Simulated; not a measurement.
**Bands by layer and vacuum level of monolayer HfTe3**

Wanted: the bands by layer, the work function or ionisation potential, and valence spectra of monolayer HfTe3. Spin–orbit coupling is left out of the bands unless a step names it.

Method: DFT, PBEsol, plane-wave PAW, default files, scalar-relativistic.

This is a report of a sequence of runs, with most program output left out.

**1. Set-up**

It takes space group P2_1/m (No. 11, monoclinic). Conventional cell: a = 5.947 Å, b = 3.985 Å, c = 10.419 Å, α = 90.00°, β = 97.83°, γ = 90.00°. Nearest to Hf lie 8 Te at 2.93 to 3.19 Å. Nearest to Te lie 1 Te at 2.77 Å and 2 Hf at 2.97 Å. Te has 4 Hf at 2.93 to 3.19 Å nearest. Nearest to Te lie 1 Te at 2.77 Å and 2 Hf at 2.95 Å. Farther neighbours and most contacts between anions are not listed.

**2. The crystal that the slab is cut from**

The crystal itself, as given and without relaxation, is the reference for what the surface changes.

Contents of input.yaml:

```yaml
crystal:
  lattice:
    - [5.9467529013, 0.0, 0.0]
    - [0.0, 3.98450764, 0.0]
    - [-1.4191061618, 0.0, 10.3215976406]
  atoms:
    - { symbol: Hf, position: [0.71274508, 0.25, 0.84097463] }
    - { symbol: Hf, position: [0.28725492, 0.75, 0.15902537] }
    - { symbol: Te, position: [0.0976441, 0.25, 0.32667073] }
    - { symbol: Te, position: [0.9023559, 0.75, 0.67332927] }
    - { symbol: Te, position: [0.23737621, 0.25, 0.95047037] }
    - { symbol: Te, position: [0.76262379, 0.75, 0.04952963] }
    - { symbol: Te, position: [0.56135112, 0.25, 0.3200264] }
    - { symbol: Te, position: [0.43864888, 0.75, 0.6799736] }
kpoints:
  mp_grid: { grid: [4, 6, 4] }
scf:
  occupations: { method: fermi_dirac, width: 0.05 }
  n_extra_bands: 4
hamiltonian:
  xc: pbesol
  pseudopotentials: { kind: paw }
output:
  forces: true
  stress: true
```

Run with:

```console
> dft run input.yaml --threads 4 --pin off --max-ram 14336MiB --backend cpu --events-out ev --progress --plain --runs-dir out
```

The job ended after 11 s (4 threads of Arm Neoverse V1, shared host; peak memory 1.1 GiB; 43 s of CPU time).

Numbers from this step:

```
free energy             : -72610.0125 eV
energy at zero smearing : -72609.9960 eV
smearing term TS        : 0.03292 eV
Fermi energy            : 10.51 eV
symmetry operations     : 4
pressure                : -2.120 GPa
```

Forces of up to 0.43 eV/Å remain, so this geometry is not at rest at this level. At -2.1 GPa the cell is away from the equilibrium volume of this level: left free, it would shrink.

**3. Relaxation**

System of this step: HfTe3. The cell holds 8 atoms: 6 Te and 2 Hf. Its edges and angles: a = 5.947 Å, b = 3.985 Å, c = 21.744 Å, α = 90.0°, β = 90.0°, γ = 90.0°. It derives from HfTe3. How the cell was made: sheets cut from a layered crystal; 1 sheet. Regions: L1, 2 atoms (2 Te); L2, 1 atom (1 Hf); L3, 1 atom (1 Te); mid, 1 atom (1 Te); rest, 3 atoms (1 Hf and 2 Te). Vacuum lies along c.

The cut or typed positions aren't at rest, and spectra shift with geometry, so the relaxation comes first. A dispersion term is on.

Contents of input.yaml:

```yaml
crystal:
  lattice:
    - [5.946752901, 0.0, 0.0]
    - [0.0, 3.98450764, 0.0]
    - [0.0, 0.0, 21.743527672]
  atoms:
    - { symbol: Te, position: [0.781053409, 0.25, 0.65506977] }
    - { symbol: Te, position: [0.246346002, 0.25, 0.651915723] }
    - { symbol: Hf, position: [0.010670358, 0.75, 0.575488941] }
    - { symbol: Te, position: [0.512168796, 0.75, 0.52351159] }
    - { symbol: Te, position: [0.010560268, 0.25, 0.47648841] }
    - { symbol: Hf, position: [0.512058706, 0.25, 0.424511059] }
    - { symbol: Te, position: [0.276383062, 0.75, 0.348084277] }
    - { symbol: Te, position: [0.741675655, 0.75, 0.34493023] }
kpoints:
  mp_grid: { grid: [6, 8, 1] }
scf:
  occupations: { method: fermi_dirac, width: 0.05 }
  n_extra_bands: 8
hamiltonian:
  xc: pbesol
  pseudopotentials: { kind: paw }
  dispersion: d3bj
output:
  forces: true
  write_potential: true
  volumetric_format: []
relax:
  f_tol: 0.03
  max_steps: 45
```

Wall time 68 s (4 threads); peak memory 1.6 GiB; 4.5 min of CPU time.

Step by step:

| step | energy less that of the first step (eV) | largest force component (eV/Å) |
| --- | --- | --- |
| 1 | 0.0000 | 0.3575 |
| 2 | -0.0935 | 0.2472 |
| 3 | -0.1207 | 0.0800 |
| 4 | -0.1216 | 0.0952 |
| 5 | -0.1237 | 0.0034 |
| 6 | -0.1237 | 0.0034 |

Forces are held to the 4 operations that the run works with; a distortion that breaks them can't arise in this run.

The atoms that moved most (Å):

| atom | dx | dy | dz | length |
| --- | --- | --- | --- | --- |
| Te8 | 0.060 | 0.000 | 0.157 | 0.168 |
| Te1 | -0.060 | 0.000 | -0.157 | 0.168 |
| Te2 | 0.037 | 0.000 | -0.093 | 0.100 |
| Te7 | -0.037 | 0.000 | 0.093 | 0.100 |
| Hf3 | 0.005 | 0.000 | -0.015 | 0.016 |
| Hf6 | -0.005 | 0.000 | 0.015 | 0.016 |
| Te4 | -0.004 | 0.000 | 0.013 | 0.013 |
| Te5 | 0.004 | 0.000 | -0.013 | 0.013 |

Numbers from this step:

| Quantity | Value |
| --- | --- |
| free energy | -72612.7390 eV |
| energy at zero smearing | -72612.7267 eV |
| smearing term TS | 0.02457 eV |
| Fermi energy | 2.327 eV |
| work function, upper face | 5.025 eV |
| work function, lower face | 5.025 eV |

The relaxation ends 15 meV an atom lower, with a largest force component of 0.0034 eV/Å.

**4. Bands by layer**

The main run: bands along the zone's path, the projected DOS and the planar potential.

Contents of input.yaml:

```yaml
crystal:
  lattice:
    - [5.946752901, 0.0, 0.0]
    - [0.0, 3.98450764, 0.0]
    - [0.0, 0.0, 21.743527672]
  atoms:
    - { symbol: Te, position: [0.7710472494, 0.25, 0.6478294643] }
    - { symbol: Te, position: [0.2525042896, 0.25, 0.6476161772] }
    - { symbol: Hf, position: [0.0114519639, 0.75, 0.5747920627] }
    - { symbol: Te, position: [0.511515491, 0.75, 0.5241036353] }
    - { symbol: Te, position: [0.011213573, 0.25, 0.4758963647] }
    - { symbol: Hf, position: [0.5112771001, 0.25, 0.4252079373] }
    - { symbol: Te, position: [0.2702247744, 0.75, 0.3523838228] }
    - { symbol: Te, position: [0.7516818146, 0.75, 0.3521705357] }
kpoints:
  mp_grid: { grid: [6, 10, 1] }
scf:
  occupations: { method: fermi_dirac, width: 0.05 }
  n_extra_bands: 14
hamiltonian:
  xc: pbesol
  pseudopotentials: { kind: paw }
output:
  forces: true
  write_potential: true
  volumetric_format: []
  dos:
    projected: true
    de: 0.05
    e_range: [-30, 12]
    method: { smearing: { sigma: 0.15, scheme: gaussian } }
  eigenstates:
    kpoints:
      - [0.5, 0.0, 0.0]
      - [0.45, 0.0, 0.0]
      - [0.4, 0.0, 0.0]
      - [0.35, 0.0, 0.0]
      - [0.3, 0.0, 0.0]
      - [0.25, 0.0, 0.0]
      # [... 40 more points ...]
      - [0.5, 0.07142857, 0.0]
      - [0.5, 0.03571429, 0.0]
    e_range: [-8.0, 4.0]
    unfold:
      supercell_matrix: [[1, 0, 0], [0, 1, 0], [0, 0, 1]]
      layers:
        axis: 3
        edges: [0.168207, 0.447349, 0.447449, 0.552551, 0.552651, 0.831792]
```

Elapsed: 55 s, on 4 threads; peak memory 2.1 GiB; 3.6 min of CPU time.

This step gave:

| Item | Value |
| --- | --- |
| free energy | -72609.9496 eV |
| energy at zero smearing | -72609.9394 eV |
| smearing term TS | 0.02037 eV |
| Fermi energy | 2.325 eV |
| zero of energy | Fermi level |
| share of occupied states in no projected shell | 0.006 of the occupied states in the window |
| DOS at the Fermi level | 2.453 states/eV/cell |
| work function, upper face | 5.026 eV |
| work function, lower face | 5.026 eV |

A(k,E), total over k along the path and E. Zero: Fermi level.

Ten even steps from '_' (0.0 eV⁻¹) to '@' (8.5 eV⁻¹), each cell a mean:
```
----==++++++++++++**######**++++++====--------==--::....::--
......--==--==++++++==----==++==++++----====----::------::..
::----::------------====++==++++==**++==++++====****++==--::
::::::--::____..::..::......____....--____________..::==::::
--::--::::::::......________________....________________::--
..----::::::--::..____________________::____________________
++==::::--------::____________________..::....::--------==++
--==++++++++++++++==--__________________..----::..::----==--
::----==++======++++==**==--------::....------======------::
@@++++--::::::..::==++--==--....::**@@@@##++******++****##@@
****==------==--::..::====++####**==::::**%%##**++++++**##**
--==----==========----==++**++++++====++==--==--==++++++==--
--::::..........----::::....------====--______..--======----
..::::::..........::--..--::________----====++**++==--..____
..::::....________..--++----------==----====--..__......____
--....::..::::::::::::::::::....--==::..______..----::------
____..::==::::::......::--==++**++------::::----..__________
________..::::::------::::....________......________________
____________....____________________________________________
____________________________________________________________
____________________________________________________________
____________________________________________________________
```
Columns: k along the path (Å⁻¹) from 0 to 2.63; rows upwards: E (eV) from -7.7 to 3.39.

A(k,E), top over k along the path and E. Zero: Fermi level.

Ten even steps from '_' (0.01 eV⁻¹) to '@' (3.61 eV⁻¹), each cell a mean:
```
----==++++======++******##**++++++==----::::------..____..--
..__..--------======------======++++----------::::::----::..
::::--..::----::::----========++==++==--====----++++==--::::
......--..____............________..--______________::--::..
::::--::........__..________________....________________::::
__::--::::::::....____________________::____________________
==--......::::::..____________________..::....::::--------==
::--==++==++++++====::__________________..----::....::::::::
::------========++====++==--------......::----------::::::::
%%++==--........::--==::--::....::==####++==++++++++****##@@
**++----::::--::....::------++++++--::::**%%##**++++++****++
--==----------==--::::--==++++====----++==--======++++++==--
::::::..........----::..____..::::====--______..--==----::::
__..::::..........::--......________--------==**==::::..____
__..::______________..--::::::::::--------==--..____....____
::....::................::::....----..__________..::::::::::
____..::--::..........::--++****++--::::........____________
________..::----------::::....______________________________
____________....____________________________________________
____________________________________________________________
____________________________________________________________
____________________________________________________________
```
Columns: k along the path (Å⁻¹) from 0 to 2.63; rows upwards: E (eV) from -7.7 to 3.39.

A(k,E), middle over k along the path and E. Zero: Fermi level.

Ten even steps from '_' (0.01 eV⁻¹) to '@' (2.69 eV⁻¹), each cell a mean:
```
....::------------++++====::::::--------::::----::..____....
______::::----==++--::::::::::::::::::::------::..::::::..__
::::::..::----::::::------::----------==****++++++**++--::::
::....::..____..........__________....________......::==::::
==::::::..::::..__..____________________________________::==
__::::::::----::..__________________________________________
==------==++++**::..__________________________....::::::::--
----------....::++==--____________________........::==++++==
......::--::::::--==--++--::::::........::....::====--::::..
==------::........--==--==--....--##@@@@**++**++==----::--==
++++==----======::..::----++##%%##==::::==++==----::::::--==
::--------------++==++++++++==--------::::........::::----::
--..::..________..........::++**==::::..________....::======
..::..::__________....::++++....______..::::--==++++==::..__
__......::..______::==**====++++++--::::::::::..........____
::........--========::..........::--::________..====--------
____..::::::........____......::::--========++++..__________
______________________________________..::::..______________
____________________________________________________________
____________________________________________________________
____________________________________________________________
____________________________________________________________
```
Columns: k along the path (Å⁻¹) from 0 to 2.63; rows upwards: E (eV) from -7.7 to 3.39.

Peaks of A(k,E) at the labelled points: for each region the eleven nearest the zero at most, each over 6 % of that point's highest, and the highest may be left out; weight and spread sum the levels within three half widths or 0.3 eV, so near peaks share levels. Peaks of the spectral function, the first 40 of 125 rows:

| point | weight on | E (eV) | A (1/eV) | weight near the peak | rms spread of levels (eV) |
| --- | --- | --- | --- | --- | --- |
| X | total | -4.34 | 6.452 | 2 | 0.001 |
| X | total | -3 | 6.649 | 2 | 0.001 |
| X | total | -2.12 | 12.41 | 4 | 0.025 |
| X | total | -1.42 | 12.91 | 6 | 0.099 |
| X | total | -0.16 | 7.409 | 4 | 0.131 |
| X | total | 0.1 | 7.395 | 4 | 0.131 |
| X | total | 1.14 | 6.64 | 2 | 0 |
| X | total | 1.92 | 6.591 | 2 | 0.002 |
| X | total | 3.04 | 6.583 | 2 | 0 |
| X | top | -4.34 | 2.259 | 0.7 | 0.001 |
| X | top | -3 | 2.103 | 0.626 | 0.001 |
| X | top | -2.12 | 4.735 | 1.516 | 0.025 |
| X | top | -1.42 | 5.576 | 2.554 | 0.097 |
| X | top | -0.16 | 2.329 | 1.425 | 0.129 |
| X | top | 0.1 | 2.957 | 1.425 | 0.129 |
| X | top | 1.14 | 2.121 | 0.634 | 0 |
| X | top | 1.92 | 2.361 | 0.716 | 0.002 |
| X | top | 3.04 | 2.811 | 0.86 | 0 |
| X | middle | -4.34 | 1.928 | 0.598 | 0.001 |
| X | middle | -3 | 2.439 | 0.747 | 0.001 |
| X | middle | -2.1 | 3.045 | 0.966 | 0.021 |
| X | middle | -1.42 | 1.758 | 0.889 | 0.107 |
| X | middle | -1.24 | 1.645 | 0.889 | 0.107 |
| X | middle | -0.16 | 2.747 | 1.147 | 0.12 |
| X | middle | 0.1 | 1.477 | 1.147 | 0.12 |
| X | middle | 1.14 | 2.394 | 0.73 | 0 |
| X | middle | 1.92 | 1.86 | 0.565 | 0.002 |
| X | middle | 3.04 | 0.956 | 0.278 | 0 |
| Γ | total | -2.18 | 8.219 | 3 | 0.052 |
| Γ | total | -1.78 | 3.945 | 1 | 0 |
| Γ | total | -1.16 | 3.891 | 1 | 0 |
| Γ | total | -0.8 | 4.774 | 3 | 0.123 |
| Γ | total | -0.52 | 8.916 | 4 | 0.126 |
| Γ | total | 0.4 | 6.653 | 3 | 0.083 |
| Γ | total | 1.18 | 3.494 | 1 | 0 |
| Γ | total | 2.16 | 4.188 | 2 | 0.11 |
| Γ | total | 2.4 | 5.108 | 3 | 0.15 |
| Γ | total | 2.5 | 4.975 | 2 | 0.072 |
| Γ | total | 2.9 | 4.119 | 1 | 0 |
| Γ | top | -2.18 | 2.811 | 1.068 | 0.054 |

The DOS has structure finer than the step of the table below, so its rows give means over 1 eV, whole bins alone (the curve runs from -14.7 to 4.12 eV). Peaks (eV: height): total -12.4: 98.1; Hf 4f -12.4: 95.5; Te 5p -4.8: 5.48, -3.2: 6.37, -2.5: 6.67, -1.2: 8.04; Te 5s -11.9: 3.75, -11.1: 4.11, -10.4: 5.31, -9.6: 3.28; Hf 5d -1.2: 2.22, 2.0: 6.50, 3.7: 3.40.

* holds the states left over by the projection beside any projected weight of its own. Table of DOS by E, zero at the Fermi level; means over each step; 7 of 8 lines; values in states/eV/cell:

| E (eV) | total | Hf 4f | Te 5p | Te 5s | Hf 5d | Hf 6s | Hf 6p* |
| --- | --- | --- | --- | --- | --- | --- | --- |
| -14 | 0 | 0 | 0 | 0 | 0 | 0 | 0 |
| -13 | 3.58 | 3.11 | 0.0171 | 0.348 | 0.00321 | 0.0966 | 6.6e-4 |
| -12 | 28.1 | 24.8 | 0.242 | 2.59 | 0.106 | 0.293 | 0.0146 |
| -11 | 3.73 | 0.0241 | 0.267 | 3.08 | 0.255 | 0.0842 | 0.0200 |
| -10 | 3.70 | 0.0155 | 0.238 | 3.11 | 0.306 | 0.0229 | 0.0101 |
| -9 | 0.912 | 0.00253 | 0.0279 | 0.810 | 0.0693 | 5.1e-4 | 0.00212 |
| -8 | 0 | 0 | 0 | 0 | 0 | 0 | 0 |
| -7 | 0 | 0 | 0 | 0 | 0 | 0 | 0 |
| -6 | 0.134 | 0 | 0.114 | 0.00330 | 0.0124 | 0.00291 | 0.00123 |
| -5 | 4.00 | 9.1e-4 | 3.01 | 0.198 | 0.337 | 0.416 | 0.0355 |
| -4 | 4.22 | 6.1e-4 | 3.30 | 0.201 | 0.508 | 0.156 | 0.0590 |
| -3 | 6.14 | 0.00129 | 4.77 | 0.238 | 0.923 | 0.111 | 0.101 |
| -2 | 7.69 | 0.00187 | 5.72 | 0.128 | 1.62 | 0.0771 | 0.137 |
| -1 | 7.82 | 0.00253 | 5.78 | 0.174 | 1.69 | 0.0495 | 0.130 |
| 0 | 2.70 | 0.00108 | 2.12 | 0.0654 | 0.437 | 0.0198 | 0.0507 |
| 1 | 2.29 | 3.1e-4 | 1.24 | 0.0804 | 0.800 | 0.0549 | 0.104 |
| 2 | 6.21 | 4.0e-4 | 1.15 | 0.249 | 4.24 | 0.182 | 0.390 |
| 3 | 7.70 | 5.7e-4 | 2.59 | 0.215 | 3.81 | 0.390 | 0.687 |

This run's widths, added to any smearing of the DOS itself: Gaussian 0.15 eV, Lorentzian 0.1 eV plus 0.05 an eV of depth. Table of intensity by binding energy, zero at the Fermi level; values in % of the maximum within 13 eV:

| binding energy (eV) | 21.2 eV | 100 eV | 150 eV | 1486.7 eV | 8047.8 eV |
| --- | --- | --- | --- | --- | --- |
| -1 | 1.31 | 0.119 | 0.0951 | 0.132 | 0.642 |
| 0 | 15.5 | 0.547 | 0.275 | 0.703 | 6.63 |
| 1 | 89.2 | 2.47 | 0.992 | 3.31 | 32.7 |
| 2 | 79.4 | 2.22 | 0.910 | 2.98 | 29.1 |
| 3 | 57.5 | 1.88 | 0.851 | 2.46 | 25.2 |
| 4 | 42.7 | 1.52 | 0.748 | 2.00 | 20.3 |
| 5 | 28.8 | 1.24 | 0.682 | 1.57 | 15.7 |
| 6 | 3.19 | 0.472 | 0.405 | 0.508 | 2.24 |
| 7 | 1.14 | 0.561 | 0.526 | 0.575 | 1.60 |
| 8 | 0.968 | 0.844 | 0.795 | 0.859 | 2.46 |
| 9 | 2.80 | 1.69 | 1.47 | 1.73 | 9.27 |
| 10 | 8.14 | 3.73 | 3.13 | 3.89 | 25.2 |
| 11 | 6.88 | 8.83 | 8.20 | 9.04 | 32.4 |
| 12 | - | 61.1 | 60.9 | 61.2 | 71.6 |
| 13 | - | 27.4 | 27.4 | 27.4 | 28.6 |
| 14 | - | 5.10 | 5.08 | 5.10 | 5.73 |

(Part 1 of 2 ends here.)

[Logs are printed without paths, hosts, clocks, repeated set-up lines and the standing remarks that a program may print on its own settings, such as how far it seeks lower states.]

[Hosts, paths, dates, database ids (printed as entryN), source tags and the programs' standing remarks are cut or masked in the printed files.]

[Maps of the electrostatic potential energy from the program leave out the sawtooth potential of an applied field or a dipole correction, so their vacuum need not be flat; work functions include it.]
